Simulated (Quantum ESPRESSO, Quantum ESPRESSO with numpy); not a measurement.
# ZnS (3C polytype, cell built by hand): band edges, effective masses and transport, part 2 of 2

How do electrons and holes move in ZnS (3C polytype, cell built by hand)? Find the band edges, their curvature and the transport coefficients against doping.

Quantum ESPRESSO 7.5; DFT PBEsol, scalar-relativistic, plane waves, GBRV ultrasoft pseudopotentials.

So far. Step 6 (Bands along a path): On this path the gap is direct, 2.10 eV, with the valence top at Γ and the conduction bottom at Γ. Step 7 (Effective masses): The refined gap is 2.095 eV, within a few meV of the value on the ground-state mesh. The valence top is threefold here, which spin–orbit coupling would split.

## Step 8: Boltzmann transport at constant relaxation time

The bands are interpolated by star functions and summed on a fine mesh. With rigid bands and one relaxation time τ, the Seebeck coefficient is free of τ and the conductivities scale with it.

This step: DFT PBEsol, scalar-relativistic, plane waves, GBRV ultrasoft pseudopotentials (Quantum ESPRESSO with numpy post-processing).

This step gave:

* hole density-of-states mass at 300 K: 2 m_e, all valleys
* electron density-of-states mass at 300 K: 0.172 m_e, all valleys; rough where light
* gap used: 2.095 eV

Rigid bands, constant relaxation time; rows that the mesh does not resolve are left out; x, y and z agree. Transport, by row, the first 40 of 44 rows:

```
T (K)  doping (cm^-3, + holes)  mu - E_VBM (eV)  S x (uV/K)  sigma/tau x (1/(Ω m s))  kappa_e/tau x (W/(m K s))  S² sigma/tau x (W/(m K² s))  R_H, B along z (cm³/C)  Lorenz number (1e-8 V²/K²)  conductivity mass (m_e)  minority/majority carriers  mean S with tau ~ 1/DOS (uV/K)
  300                 -1.00e21            3.213       -24.5                  5.88e19                    4.76e14                      3.54e10                 -0.0054                         2.7                     0.48                    7.50e-56                            43.3
  300                 -3.00e20             2.77         -15                  2.60e19                    1.90e14                       5.86e9                 -0.0203                        2.43                    0.325                    6.90e-48                            -0.5
  300                 -1.00e20            2.474       -27.4                  1.13e19                    8.15e13                       8.52e9                 -0.0621                         2.4                    0.249                    2.00e-42                           -14.6
  300                 -3.00e19             2.28       -55.3                  4.09e18                    2.81e13                      1.25e10                  -0.208                        2.29                    0.206                    1.20e-38                           -27.3
  300                 -1.00e18            2.085      -270.4                  1.56e17                    8.76e11                      1.14e10                   -6.23                        1.87                     0.18                    6.80e-34                          -223.2
  300                 -1.00e17            2.021        -465                  1.57e16                    8.62e10                       3.39e9                   -62.4                        1.83                     0.18                    8.00e-32                          -414.2
  300                  1.00e17           0.1697       799.6                  3.84e15                    2.14e10                       2.46e9                      66                        1.86                    0.734                    8.20e-32                           742.5
  300                  1.00e18             0.11       601.3                  3.84e16                    2.14e11                      1.39e10                     6.6                        1.86                    0.734                    8.10e-34                           544.4
  300                  3.00e18           0.0814       506.8                  1.15e17                    6.43e11                      2.96e10                     2.2                        1.86                    0.733                    8.90e-35                           450.3
  300                  1.00e19           0.0495       403.8                  3.85e17                    2.15e12                      6.28e10                   0.656                        1.86                    0.732                    7.80e-36                           348.5
  300                  3.00e19           0.0188         311                  1.16e18                    6.46e12                      1.12e11                   0.216                        1.86                    0.729                    7.90e-37                           259.3
  300                  1.00e20          -0.0198       212.7                  3.91e18                    2.19e13                      1.77e11                  0.0627                        1.86                     0.72                    5.40e-38                           171.4
  300                  3.00e20          -0.0681         129                  1.19e19                    7.00e13                      1.98e11                  0.0198                        1.96                    0.711                    2.70e-39                           101.1
  300                  1.00e21          -0.1638        61.5                  3.80e19                    2.60e14                      1.44e11                 0.00566                        2.28                    0.741                    2.00e-41                            39.1
  600                 -3.00e20            2.764       -31.5                  2.57e19                    3.71e14                      2.56e10                 -0.0204                         2.4                    0.328                    4.50e-24                            -3.7
  600                 -1.00e20            2.465       -55.3                  1.11e19                    1.54e14                      3.40e10                 -0.0625                         2.3                    0.253                    4.30e-21                           -23.1
  600                 -3.00e19            2.266      -105.4                  3.94e18                    4.99e13                      4.38e10                  -0.209                        2.11                    0.214                    6.70e-19                           -60.8
  600                 -1.00e19            2.157      -175.7                  1.41e18                    1.65e13                      4.35e10                  -0.627                        1.95                      0.2                    1.70e-17                          -126.6
  600                 -3.00e18            2.074        -269                  4.35e17                    4.85e12                      3.14e10                   -2.09                        1.86                    0.195                    2.80e-16                          -217.2
  600                 -1.00e18            2.011      -360.5                  1.46e17                    1.61e12                      1.90e10                   -6.27                        1.83                    0.193                    2.80e-15                          -307.5
  600                 -1.00e17            1.889      -557.4                  1.47e16                    1.60e11                       4.56e9                   -62.7                        1.82                    0.192                    3.00e-13                          -503.8
  600                  1.00e17           0.3976       883.2                  3.86e15                    4.09e10                       3.01e9                    59.9                        1.77                    0.729                    3.00e-13                           838.2
  600                  1.00e18           0.2785       684.8                  3.86e16                    4.09e11                      1.81e10                    5.99                        1.77                    0.729                    3.00e-15                           639.8
  600                  3.00e18           0.2215       590.2                  1.16e17                    1.23e12                      4.04e10                    1.99                        1.77                    0.729                    3.30e-16                           545.3
  600                  1.00e19           0.1587       486.6                  3.86e17                    4.10e12                      9.15e10                   0.598                        1.77                    0.729                    2.90e-17                             442
  600                  3.00e19           0.1004       392.4                  1.16e18                    1.24e13                      1.79e11                   0.199                        1.78                    0.729                    3.20e-18                           348.5
  600                  1.00e20           0.0329       290.4                  3.86e18                    4.17e13                      3.26e11                  0.0591                         1.8                    0.729                    2.60e-19                           248.6
  600                  3.00e20          -0.0388       200.6                  1.15e19                    1.30e14                      4.65e11                  0.0193                        1.87                    0.732                    2.10e-20                           162.5
  600                  1.00e21          -0.1508       115.1                  3.74e19                    4.67e14                      4.95e11                 0.00556                        2.08                    0.754                    7.40e-22                            81.5
  900                 -3.00e20            2.752       -49.1                  2.54e19                    5.59e14                      6.11e10                 -0.0205                        2.45                    0.333                    5.40e-16                            -6.2
  900                 -1.00e20             2.45         -82                  1.08e19                    2.15e14                      7.27e10                 -0.0629                        2.21                    0.261                    7.90e-14                           -36.2
  900                 -3.00e19            2.241      -146.5                  3.76e18                    6.78e13                      8.07e10                  -0.211                           2                    0.225                    3.90e-12                           -92.9
  900                 -1.00e19            2.114      -225.6                  1.33e18                    2.25e13                      6.75e10                  -0.632                        1.89                    0.212                    6.00e-11                          -169.2
  900                 -3.00e18            2.005      -323.2                  4.07e17                    6.73e12                      4.25e10                   -2.11                        1.84                    0.208                    8.20e-10                          -265.5
  900                 -1.00e18            1.915        -416                  1.36e17                    2.24e12                      2.36e10                   -6.32                        1.82                    0.206                     7.90e-9                          -357.9
  900                 -1.00e17            1.734      -613.6                  1.37e16                    2.23e11                       5.16e9                   -63.2                        1.81                    0.206                     8.10e-7                          -555.2
  900                  1.00e17           0.6463       933.9                  3.78e15                    6.10e10                       3.29e9                    57.3                         1.8                    0.746                     8.10e-7                           887.7
  900                  1.00e18           0.4676       735.5                  3.78e16                    6.10e11                      2.04e10                    5.73                        1.79                    0.746                     8.10e-9                           689.6
  900                  3.00e18           0.3823       640.8                  1.13e17                    1.83e12                      4.65e10                    1.91                        1.79                    0.746                    9.00e-10                             595
  900                  1.00e19           0.2885       537.2                  3.78e17                    6.10e12                      1.09e11                   0.573                         1.8                    0.746                    8.00e-11                           491.5
```

Mean of the diagonal. Table of Seebeck coefficient by p-type doping:

```csv
p-type doping (cm^-3),300 K (μV/K),600 K (μV/K),900 K (μV/K)
1.0e17,800,883,934
1.0e18,601,685,736
3.0e18,507,590,641
1.0e19,404,487,537
3.0e19,311,392,443
1.0e20,213,290,340
3.0e20,129,201,249
1.0e21,61.5,115,156
```

The density of states by energy, zero at the valence-band maximum; read off at these points:

```
energy (eV)  density of states (states/eV/cell)
      -1.50                                1.78
      -1.40                                1.67
      -1.30                                1.64
      -1.20                                1.66
      -1.10                                1.63
      -1.00                                1.58
      -0.96                                1.81
      -0.90                                1.49
      -0.80                                1.16
      -0.70                                1.01
      -0.60                               0.835
      -0.50                               0.729
      -0.40                               0.596
      -0.30                               0.489
      -0.20                               0.383
      -0.10                               0.273
       0.00                               0.022
       0.10                                   0
       0.20                                   0
       0.30                                   0
       0.40                                   0
       0.50                                   0
       0.60                                   0
       0.70                                   0
       0.80                                   0
       0.90                                   0
       1.00                                   0
       1.10                                   0
       1.20                                   0
       1.30                                   0
       1.40                                   0
       1.50                                   0
       1.60                                   0
       1.70                                   0
       1.80                                   0
       1.90                                   0
       2.00                                   0
       2.10                               0.001
       2.20                               0.006
       2.30                              0.0110
       2.40                              0.0210
       2.50                               0.018
       2.60                                0.03
       2.70                               0.034
       2.80                              0.0350
       2.90                              0.0500
       3.00                               0.046
       3.10                               0.051
       3.20                               0.135
       3.30                               0.306
       3.40                               0.480
       3.50                               0.624
       3.56                               0.722
```

Settings: bands on 18×18×18 points, 1247 star functions (5 a point), sums on 108×108×108; no shift of the gap.

The thermal density-of-states mass of electrons, 0.17 mₑ, agrees with 0.17 mₑ from the curvature and the valley count.

## Step 9: Summary of results

```
gap                                                      : 2.095 eV, direct
valence-band maximum                                     : Γ
conduction-band minimum                                  : Γ
electron masses (mₑ)                                     : 0.167, 0.167, 0.167
hole masses along [100], from the top branch down (mₑ)   : 0.658, 0.658, 0.182
hole masses along [111], from the top branch down (mₑ)   : 1.42, 1.42, 0.14
Seebeck coefficient at 300 K, p-type 1e19 cm⁻³ (x, y, z) : 404, 404, 404 µV/K
```

What this shows: ZnS (3C polytype, cell built by hand) has a direct gap of 2.09 eV at this level, from Γ to Γ, with conductivity masses of 0.17 mₑ (from the curvature) for electrons and 0.73 mₑ (thermal average) for holes. The conduction valley is nearly isotropic. The valence top is 3-fold degenerate, so holes have several branches whose masses depend on direction. At 1e20 cm⁻³ and 300 K the power factor over τ is larger for holes, by a factor of 21; equal relaxation times are assumed, which favours heavy bands. In a two-band k·p picture mₑ/m* = 1 + E_P/E_g, which gives a Kane energy of 10 eV: the mass scales with the gap, so a level that opens the gap makes the electrons heavier. Between 1e17 and 1e18 cm⁻³ the Seebeck coefficient of holes falls by 198 µV/K, the (k/e) ln 10 = 198 µV/K a decade of a non-degenerate gas. Semilocal functionals usually give gaps that are too small, and light masses that are too light along with them. Without spin–orbit coupling the valence top is threefold; the coupling would split off one band and change the heavy-hole masses. The cell was built by hand with ideal stacking and relaxed free-standing, without a substrate.

Comparison with the measured values:

| quantity | measured | PBEsol GBRV ultrasoft, Quantum ESPRESSO |
| --- | --- | --- |
| lattice constant a (Å) | 5.411 | 5.351 (-1.1 %) |
| band gap (direct gap) (eV) | 3.85 | 2.09 (-1.76 eV) |

Measured values from pmc:11595366 (2024) and arxiv:0911.5022 (2009).

How well it matches: The lattice constant a is off by -1.1 %: fair agreement. The band gap is off by -1.76 eV: a clear miss. Local and semilocal functionals usually give gaps below the measured ones. Zero-point and thermal motion shift the measured gap. The grades are ours: good and fair within 0.7 and 1.5 % for the lattice constant a. Zero-point motion and thermal expansion are not in the computed lattice constants.

Wall times in the study that this comes from, which may hold more runs than are used here (Quantum ESPRESSO's pw.x, PBEsol, ZnS, 2 atoms, cutoff 45 Ry), all on 4 MPI ranks of Intel Xeon at 2.70GHz, shared host:

| run | k-mesh | dense mesh | runs | wall time |
| --- | --- | --- | --- | --- |
| SCF | 6×6×6 | – | 1 | 5.7 s |
| cell relaxation | 8×8×8 | – | 1 | 33 s |
| SCF | 8×8×8 | – | 1 | 8.7 s |
| states at fixed density | 18×18×18 | 18×18×18 | 1 | 18 s |
| bands at fixed density | – | – | 2 | 5.8 to 12 s each |

Each time is that of one step. Some steps read the files of earlier runs, which need not all be listed here.

[Launcher and loader lines and one remark on files are left out of these logs.]

[Logs are printed without paths, hosts, clocks, repeated set-up lines and the standing remarks that a program may print on its own settings, such as how far it seeks lower states.]

[Hosts, paths, dates, database ids (printed as entryN), source tags and the programs' standing remarks are cut or masked in the printed files.]
